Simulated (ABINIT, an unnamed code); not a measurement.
# ZrS2 (P-3m1): zone-centre phonons, part 2 of 3

Aim: the zone-centre modes of ZrS2 (P-3m1).

ABINIT 10.8.3; DFT LDA, scalar-relativistic, plane waves, PseudoDojo norm-conserving pseudopotentials.

So far. Step 5 (Zone-centre response): The acoustic modes at Γ come out as far as 0.3 cm⁻¹ from zero, where they should vanish, a small numerical error; the Born charges miss their sum rule by 0.016 e, which is good. The relaxed cell has a = 3.595, c = 5.653 Å (conventional setting).

### Step 6. Modes with the sum rule

anaddb reads the merged derivatives, imposes the acoustic sum rule and charge neutrality, and adds the LO-TO term along chosen directions.

File anaddb.abi:

```
ddb_filepath "gamma_DDB"
output_file "anaddb.abo"
outdata_prefix "anaddb"
asr 1
chneut 1
enunit 2
eivec 1
nph1l 1
qph1l 0.0 0.0 0.0 1.0
dieflag 1
nph2l 3
qph2l 
    1.0 0.0 0.0 0.0
    0.0 0.0 1.0 0.0
    1.0 1.0 1.0 0.0
```

File mrgddb.in:

```
gamma_DDB
merged
2
dfpt_gammao_DS2_DDB
gso_DDB
```

On the command line:

```bash
$ mrgddb < mrgddb.in > mrgddb.log
$ OMP_NUM_THREADS=1 anaddb anaddb.abi > anaddb.log
```

anaddb.abo, the main output file:

```text
[banners, grids, parts of the stress and lines that vanish by symmetry left out]
-outvars_anaddb: echo values of input variables ----------------------

 Flags :
[...]
Dielectric Tensor and Effective Charges
[...]
Effective charge tensors after
[...]
Phonon wavevector (reduced coordinates) :  0.00000  0.00000  0.00000
 Phonon energies in Hartree :
[...]
Phonon energies in meV     :
-  0.000000E+00  0.000000E+00  0.000000E+00  2.050244E+01  2.050244E+01
-  3.165367E+01  3.165367E+01  3.979208E+01  4.045284E+01
 Phonon frequencies in cm-1    :
-  0.000000E+00  0.000000E+00  0.000000E+00  1.653634E+02  1.653634E+02
-  2.553041E+02  2.553041E+02  3.209447E+02  3.262742E+02
 Phonon frequencies in Thz     :
-  0.000000E+00  0.000000E+00  0.000000E+00  4.957469E+00  4.957469E+00
-  7.653824E+00  7.653824E+00  9.621681E+00  9.781454E+00
 Phonon energies in Kelvin  :
-  0.000000E+00  0.000000E+00  0.000000E+00  2.379210E+02  2.379210E+02
-  3.673256E+02  3.673256E+02  4.617679E+02  4.694358E+02
[...]
-  1  0.00000000E+00  0.00000000E+00 -1.87912616E-03
-     0.00000000E+00  0.00000000E+00  0.00000000E+00
-  2  0.00000000E+00  0.00000000E+00 -1.87912611E-03
-     0.00000000E+00  0.00000000E+00  0.00000000E+00
-  3  0.00000000E+00  0.00000000E+00 -1.87912611E-03
-     0.00000000E+00  0.00000000E+00  0.00000000E+00
[...]
-  1  0.00000000E+00  1.87912693E-03  0.00000000E+00
-     0.00000000E+00  0.00000000E+00  0.00000000E+00
-  2  0.00000000E+00  1.87912502E-03  0.00000000E+00
-     0.00000000E+00  0.00000000E+00  0.00000000E+00
-  3  0.00000000E+00  1.87912502E-03  0.00000000E+00
-     0.00000000E+00  0.00000000E+00  0.00000000E+00
[...]
-  1  1.87912693E-03  0.00000000E+00  0.00000000E+00
-     0.00000000E+00  0.00000000E+00  0.00000000E+00
-  2  1.87912502E-03  0.00000000E+00  0.00000000E+00
-     0.00000000E+00  0.00000000E+00  0.00000000E+00
-  3  1.87912502E-03  0.00000000E+00  0.00000000E+00
-     0.00000000E+00  0.00000000E+00  0.00000000E+00
[...]
-  1  0.00000000E+00 -1.57557293E-03  0.00000000E+00
-     0.00000000E+00  0.00000000E+00  0.00000000E+00
[...]
-     0.00000000E+00  0.00000000E+00  0.00000000E+00
[...]
-     0.00000000E+00  0.00000000E+00  0.00000000E+00
[...]
-     0.00000000E+00  0.00000000E+00  0.00000000E+00
[...]
-     0.00000000E+00  0.00000000E+00  0.00000000E+00
[...]
-     1          0.000000     0.000000    -0.000000     0.000000
-     2          0.000000     0.000004     0.000000     0.000004
-     3          0.000004    -0.000000     0.000000     0.000004
-     4          0.000000    -7.654609    -0.000000     7.654609
-     5          7.654609     0.000000    -0.000000     7.654609
-     6         -0.000000    -0.000000    -0.000000     0.000000
-     7          0.000000    -0.000000    -0.000000     0.000000
[...]
-   1     Real    0.0000E+00  0.0000E+00  0.0000E+00  0.0000E+00  0.0000E+00  0.0000E+00  0.0000E+00
[...]
-   2     Real    0.0000E+00  0.0000E+00  0.0000E+00  0.0000E+00  0.0000E+00  0.0000E+00  0.0000E+00
[...]
-   3     Real    0.0000E+00  0.0000E+00  0.0000E+00  0.0000E+00  0.0000E+00  0.0000E+00  0.0000E+00
[...]
-   4     Real    0.0000E+00  7.3406E-04  0.0000E+00 -2.2970E-11  0.0000E+00  0.0000E+00  7.3406E-04
[...]
-   5     Real    7.3406E-04  0.0000E+00  0.0000E+00  2.2970E-11  0.0000E+00  0.0000E+00  7.3406E-04
[...]
-   6     Real    0.0000E+00  0.0000E+00  0.0000E+00  0.0000E+00  0.0000E+00  0.0000E+00  0.0000E+00
[...]
-   7     Real    0.0000E+00  0.0000E+00  0.0000E+00  0.0000E+00  0.0000E+00  0.0000E+00  0.0000E+00
[...]
Phonon at Gamma, with non-analyticity in the
[...]
Phonon energies in Hartree :
[...]
Phonon energies in meV     :
-  0.000000E+00  0.000000E+00  0.000000E+00  2.050244E+01  3.165367E+01
[...]
Phonon frequencies in cm-1    :
-  0.000000E+00  0.000000E+00  0.000000E+00  1.653634E+02  2.553041E+02
[...]
Phonon frequencies in Thz     :
-  0.000000E+00  0.000000E+00  0.000000E+00  4.957469E+00  7.653824E+00
[...]
Phonon energies in Kelvin  :
-  0.000000E+00  0.000000E+00  0.000000E+00  2.379210E+02  3.673256E+02
[...]
Phonon at Gamma, with non-analyticity in the
[...]
Phonon energies in Hartree :
[...]
Phonon energies in meV     :
-  0.000000E+00  0.000000E+00  0.000000E+00  2.050244E+01  2.050244E+01
[...]
Phonon frequencies in cm-1    :
-  0.000000E+00  0.000000E+00  0.000000E+00  1.653634E+02  1.653634E+02
[...]
Phonon frequencies in Thz     :
-  0.000000E+00  0.000000E+00  0.000000E+00  4.957469E+00  4.957469E+00
[...]
Phonon energies in Kelvin  :
-  0.000000E+00  0.000000E+00  0.000000E+00  2.379210E+02  2.379210E+02
[...]
Phonon at Gamma, with non-analyticity in the
[...]
Phonon energies in Hartree :
[...]
Phonon energies in meV     :
-  0.000000E+00  0.000000E+00  0.000000E+00  2.050244E+01  3.165367E+01
[...]
Phonon frequencies in cm-1    :
-  0.000000E+00  0.000000E+00  0.000000E+00  1.653634E+02  2.553041E+02
[...]
Phonon frequencies in Thz     :
-  0.000000E+00  0.000000E+00  0.000000E+00  4.957469E+00  7.653824E+00
[...]
Phonon energies in Kelvin  :
-  0.000000E+00  0.000000E+00  0.000000E+00  2.379210E+02  3.673256E+02
[...]
-  2  1.87909271E-03  1.10847851E-05  0.00000000E+00
-     0.00000000E+00  0.00000000E+00  0.00000000E+00
-  3  1.87909271E-03  1.10847851E-05  0.00000000E+00
-     0.00000000E+00  0.00000000E+00  0.00000000E+00
[...]
-  1  0.00000000E+00  0.00000000E+00  0.00000000E+00
-     0.00000000E+00  0.00000000E+00  0.00000000E+00
-  2  0.00000000E+00  2.92470830E-03  0.00000000E+00
-     0.00000000E+00  0.00000000E+00  0.00000000E+00
-  3  0.00000000E+00 -2.92470830E-03  0.00000000E+00
-     0.00000000E+00  0.00000000E+00  0.00000000E+00
[...]
-  1  0.00000000E+00  0.00000000E+00  0.00000000E+00
-     0.00000000E+00  0.00000000E+00  0.00000000E+00
-  2  2.92470830E-03  0.00000000E+00  0.00000000E+00
-     0.00000000E+00  0.00000000E+00  0.00000000E+00
-  3 -2.92470830E-03  0.00000000E+00  0.00000000E+00
-     0.00000000E+00  0.00000000E+00  0.00000000E+00
[...]
Direction                     Dielectric constant
[...]
0.00000   0.00000   1.00000      8.43652963
   1.00000   1.00000   1.00000     37.10546641
-
```

This step gave:

* mean static dielectric constant: 37.11
* highest mode moved by the LO-TO term: 346.6 cm⁻¹

No LO-TO term; unit eigenvectors of the mass-weighted matrix, from anaddb's displacements. The modes at Γ (shares of kinetic energy by element, %):

| mode | frequency (cm⁻¹) | Zr % | S % |
| --- | --- | --- | --- |
| 1 | 0.0 | 59 | 41 |
| 2 | 0.0 | 59 | 41 |
| 3 | 0.0 | 59 | 41 |
| 4 | 165.4 | 41 | 59 |
| 5 | 165.4 | 41 | 59 |
| 6 | 255.3 | 0 | 100 |
| 7 | 255.3 | 0 | 100 |
| 8 | 320.9 | 0 | 100 |
| 9 | 326.3 | 41 | 59 |

Displacements in mode 4 (165.4 cm⁻¹), the largest set to 1:
```
Zr1  0.00 -0.70  0.00
S2   0.00  1.00  0.00
S3   0.00  1.00  0.00
```

Displacements in mode 9 (326.3 cm⁻¹), the largest set to 1:
```
Zr1  0.00  0.00  0.70
S2   0.00  0.00 -1.00
S3   0.00  0.00 -1.00
```

Static dielectric tensor (ions relaxed, fixed cell):

```
51.44  0.00  0.00
 0.00 51.44  0.00
 0.00  0.00  8.44
```

The rule moves no optical mode by more than 0.1 cm⁻¹.

### Step 7. Sum rules set otherwise (asr 0)

Without the rule the raw error of the acoustic modes shows.

Changes to anaddb.abi since step 6:

```diff
@@ -3,4 +3,4 @@
 outdata_prefix "anaddb"
-asr 1
-chneut 1
+asr 0
+chneut 0
 enunit 2
```

mrgddb.in is that of step 6.

anaddb.abo, the main output file:

```text
[banners, grids, parts of the stress and lines that vanish by symmetry left out]
-outvars_anaddb: echo values of input variables ----------------------

 Flags :
[...]
Dielectric Tensor and Effective Charges
[...]
Effective charge tensors after
[...]
Phonon wavevector (reduced coordinates) :  0.00000  0.00000  0.00000
 Phonon energies in Hartree :
[...]
Phonon energies in meV     :
-  3.293563E-02  3.293572E-02  4.282999E-02  2.050247E+01  2.050247E+01
-  3.165369E+01  3.165369E+01  3.979208E+01  4.045286E+01
 Phonon frequencies in cm-1    :
-  2.656437E-01  2.656445E-01  3.454472E-01  1.653636E+02  1.653636E+02
-  2.553042E+02  2.553042E+02  3.209448E+02  3.262743E+02
 Phonon frequencies in Thz     :
-  7.963799E-03  7.963821E-03  1.035625E-02  4.957475E+00  4.957475E+00
-  7.653827E+00  7.653827E+00  9.621682E+00  9.781458E+00
 Phonon energies in Kelvin  :
-  3.822021E-01  3.822031E-01  4.970214E-01  2.379213E+02  2.379213E+02
-  3.673258E+02  3.673258E+02  4.617679E+02  4.694360E+02
[...]
-  1  0.00000000E+00 -1.87912633E-03  0.00000000E+00
-     0.00000000E+00  0.00000000E+00  0.00000000E+00
-  2  0.00000000E+00 -1.87912587E-03  0.00000000E+00
-     0.00000000E+00  0.00000000E+00  0.00000000E+00
-  3  0.00000000E+00 -1.87912587E-03  0.00000000E+00
-     0.00000000E+00  0.00000000E+00  0.00000000E+00
[...]
-  1  1.87912633E-03  0.00000000E+00  0.00000000E+00
-     0.00000000E+00  0.00000000E+00  0.00000000E+00
-  2  1.87912587E-03  0.00000000E+00  0.00000000E+00
-     0.00000000E+00  0.00000000E+00  0.00000000E+00
-  3  1.87912587E-03  0.00000000E+00  0.00000000E+00
-     0.00000000E+00  0.00000000E+00  0.00000000E+00
[...]
-  1  0.00000000E+00  0.00000000E+00  1.87912493E-03
-     0.00000000E+00  0.00000000E+00  0.00000000E+00
-  2  0.00000000E+00  0.00000000E+00  1.87912786E-03
-     0.00000000E+00  0.00000000E+00  0.00000000E+00
-  3  0.00000000E+00  0.00000000E+00  1.87912786E-03
-     0.00000000E+00  0.00000000E+00  0.00000000E+00
[...]
-  1  0.00000000E+00 -1.57557365E-03  0.00000000E+00
-     0.00000000E+00  0.00000000E+00  0.00000000E+00
[...]
-     0.00000000E+00  0.00000000E+00  0.00000000E+00
[...]
-     0.00000000E+00  0.00000000E+00  0.00000000E+00
[...]
-     0.00000000E+00  0.00000000E+00  0.00000000E+00
[...]
-     0.00000000E+00  0.00000000E+00  0.00000000E+00
[...]
-     1         -0.000000     0.009119    -0.000000     0.009119
-     2         -0.009119    -0.000000     0.000000     0.009119
-     3          0.000000     0.000000     0.000741     0.000741
-     4          0.000011    -7.658934    -0.000000     7.658934
-     5          7.658934     0.000011     0.000000     7.658934
-     6          0.000000     0.000000     0.000000     0.000000
-     7         -0.000000    -0.000000     0.000000     0.000000
[...]
-   1     Real    0.0000E+00  8.8085E-10  0.0000E+00  0.0000E+00  0.0000E+00  0.0000E+00  8.8085E-10
[...]
-   2     Real    8.8085E-10  0.0000E+00  0.0000E+00  0.0000E+00  0.0000E+00  0.0000E+00  8.8085E-10
[...]
-   3     Real    0.0000E+00  0.0000E+00  5.8140E-12  0.0000E+00  0.0000E+00  0.0000E+00  5.8140E-12
[...]
-   4     Real    0.0000E+00  7.3489E-04  0.0000E+00 -1.0287E-09  0.0000E+00  0.0000E+00  7.3489E-04
[...]
-   5     Real    7.3489E-04  0.0000E+00  0.0000E+00  1.0287E-09  0.0000E+00  0.0000E+00  7.3489E-04
[...]
-   6     Real    0.0000E+00  0.0000E+00  0.0000E+00  0.0000E+00  0.0000E+00  0.0000E+00  0.0000E+00
[...]
-   7     Real    0.0000E+00  0.0000E+00  0.0000E+00  0.0000E+00  0.0000E+00  0.0000E+00  0.0000E+00
[...]
Phonon at Gamma, with non-analyticity in the
[...]
Phonon energies in Hartree :
[...]
Phonon energies in meV     :
-  3.293563E-02  3.817799E-02  4.282999E-02  2.050247E+01  3.165369E+01
[...]
Phonon frequencies in cm-1    :
-  2.656437E-01  3.079263E-01  3.454472E-01  1.653636E+02  2.553042E+02
[...]
Phonon frequencies in Thz     :
-  7.963799E-03  9.231397E-03  1.035625E-02  4.957475E+00  7.653827E+00
[...]
Phonon energies in Kelvin  :
-  3.822021E-01  4.430372E-01  4.970214E-01  2.379213E+02  3.673258E+02
[...]
Phonon at Gamma, with non-analyticity in the
[...]
Phonon energies in Hartree :
[...]
Phonon energies in meV     :
-  3.293563E-02  3.293572E-02  4.300493E-02  2.050247E+01  2.050247E+01
[...]
Phonon frequencies in cm-1    :
-  2.656437E-01  2.656445E-01  3.468582E-01  1.653636E+02  1.653636E+02
[...]
Phonon frequencies in Thz     :
-  7.963799E-03  7.963821E-03  1.039855E-02  4.957475E+00  4.957475E+00
[...]
Phonon energies in Kelvin  :
-  3.822021E-01  3.822031E-01  4.990515E-01  2.379213E+02  2.379213E+02
[...]
Phonon at Gamma, with non-analyticity in the
[...]
Phonon energies in Hartree :
[...]
Phonon energies in meV     :
-  3.293567E-02  3.779368E-02  4.285449E-02  2.050247E+01  3.165369E+01
[...]
Phonon frequencies in cm-1    :
-  2.656441E-01  3.048266E-01  3.456448E-01  1.653636E+02  2.553042E+02
[...]
Phonon frequencies in Thz     :
-  7.963810E-03  9.138472E-03  1.036217E-02  4.957475E+00  7.653827E+00
[...]
Phonon energies in Kelvin  :
-  3.822026E-01  4.385775E-01  4.973057E-01  2.379213E+02  3.673258E+02
[...]
-  2  6.43927364E-05  6.43922138E-05 -1.87692147E-03
-     0.00000000E+00  0.00000000E+00  0.00000000E+00
-  3  6.43927364E-05  6.43922138E-05 -1.87692147E-03
-     0.00000000E+00  0.00000000E+00  0.00000000E+00
[...]
-  1  0.00000000E+00  0.00000000E+00  0.00000000E+00
-     0.00000000E+00  0.00000000E+00  0.00000000E+00
-  2  0.00000000E+00 -2.92470830E-03  0.00000000E+00
-     0.00000000E+00  0.00000000E+00  0.00000000E+00
-  3  0.00000000E+00  2.92470830E-03  0.00000000E+00
-     0.00000000E+00  0.00000000E+00  0.00000000E+00
[...]
-  1  0.00000000E+00  0.00000000E+00  0.00000000E+00
-     0.00000000E+00  0.00000000E+00  0.00000000E+00
-  2  2.92470830E-03  0.00000000E+00  0.00000000E+00
-     0.00000000E+00  0.00000000E+00  0.00000000E+00
-  3 -2.92470830E-03  0.00000000E+00  0.00000000E+00
-     0.00000000E+00  0.00000000E+00  0.00000000E+00
[...]
Direction                     Dielectric constant
[...]
0.00000   0.00000   1.00000      8.43624723
   1.00000   1.00000   1.00000     37.13399785
-
```

Read from the output:

| Property | Result |
| --- | --- |
| mean static dielectric constant | 37.13 |

Zone-centre frequencies as printed; negative means imaginary. Modes:

| mode | frequency (cm⁻¹) |
| --- | --- |
| 1 | 0.27 |
| 2 | 0.27 |
| 3 | 0.35 |
| 4 | 165.4 |
| 5 | 165.4 |
| 6 | 255.3 |
| 7 | 255.3 |
| 8 | 320.9 |
| 9 | 326.3 |

(Part 2 of 3 ends here.)

[Host names and launcher messages were left out of these logs when they were recorded.]

[Logs are printed without paths, hosts, clocks, repeated set-up lines and the standing remarks that a program may print on its own settings, such as how far it seeks lower states.]

[Hosts, paths, dates, database ids (printed as entryN), source tags and the programs' standing remarks are cut or masked in the printed files.]
